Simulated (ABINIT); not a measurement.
A series of runs on MgO (Fm-3m).

```
Mg O
1.0
     0.00000    2.09700    2.09700
     2.09700    0.00000    2.09700
     2.09700    2.09700    0.00000
Mg O
1 1
Direct
  0.00000 0.00000 0.00000
  0.50000 0.50000 0.50000
```

The cell and positions are those that the Materials Project relaxed with its own functionals (PBE, PBE+U or r2SCAN), kept fixed.

One G0W0 run on LDA (6×6×6 mesh, 109 bands, screening to 244.9 eV, Godby-Needs plasmon pole) corrected all points of the mesh. The rows give the lowest empty level at some of them and its correction, each set counted from its own valence top. Program: ABINIT 10.8.3.

```tsv
k point	LDA level (eV)	correction (eV)
Γ	4.817	2.732
(0.167, 0.167, 0.000)	6.692	2.897
(0.500, 0.500, 0.000)	9.023	2.808
(0.500, 0.333, 0.000)	9.702	2.961
(-0.333, 0.333, 0.000)	10.24	3.096
```

Q: Fit the values against the LDA level by a straight line and predict the withheld point, (0.500, 0.000, 0.000) (LDA level = 7.855). How good is the prediction?

Least squares: the means are x = 8.095 and y = 2.899 eV; Σ(x − x̄)(y − ȳ) = 0.9881 and Σ(x − x̄)² = 20.76, so the slope is 0.04759.

correction: 2.514 +0.0476 x eV, with an r.m.s. residual of 0.079 eV. It predicts 2.887 eV; the run gave 2.936 eV, a miss of +0.049 eV, 13 % of the range of the series. The form holds roughly.

A rigid shift has slope zero. Here the lowest empty band is stretched by 4.8 %, and over these points the correction spans 0.36 eV. The scatter about the line shows that the correction follows the character of each state, not its energy alone.

Limits: not at the basis limit.

Measured cost of this study's runs, whether or not they are used above (ABINIT, LDA, MgO, 2 atoms, cutoff 38 Ha), all on 8 MPI ranks of Arm Neoverse V2, shared host:

| run | k-mesh | bands | screening cutoff | frequencies | wall time |
| --- | --- | --- | --- | --- | --- |
| SCF | 8×8×8 | – | – | – | 2.9 s |
| states at fixed density | 6×6×6 | 117 | – | – | 7.1 s |
| screening | 6×6×6 | 109 | 9 Ha | plasmon pole | 39 s |
| G0W0 self-energy | 6×6×6 | 109 | 9 Ha | plasmon pole | 3.7 min |

Each time is that of one step. Some steps read the files of earlier runs, which need not all be listed here.

[Paths, hosts, dates, memory and timing lines, banners, echoed tables and standing remarks are left out of the program output.]

[Logs are printed without paths, hosts, clocks, repeated set-up lines and the standing remarks that a program may print on its own settings, such as how far it seeks lower states.]

[Runs of the session that timed out or met a known fault of the program may be left out.]

[Hosts, paths, dates, database ids (printed as entryN), source tags and the programs' standing remarks are cut or masked in the printed files.]

[G0W0 gaps are taken among the corrected bands and points alone; a level outside them can change the order at an edge.]

[Where the unnamed code stands beside ABINIT at settings called matched, ABINIT's density can come from a denser mesh and the files from another edition; pairs whose starting gaps differed by over 0.03 eV were left out, so agreement reads better than it is.]
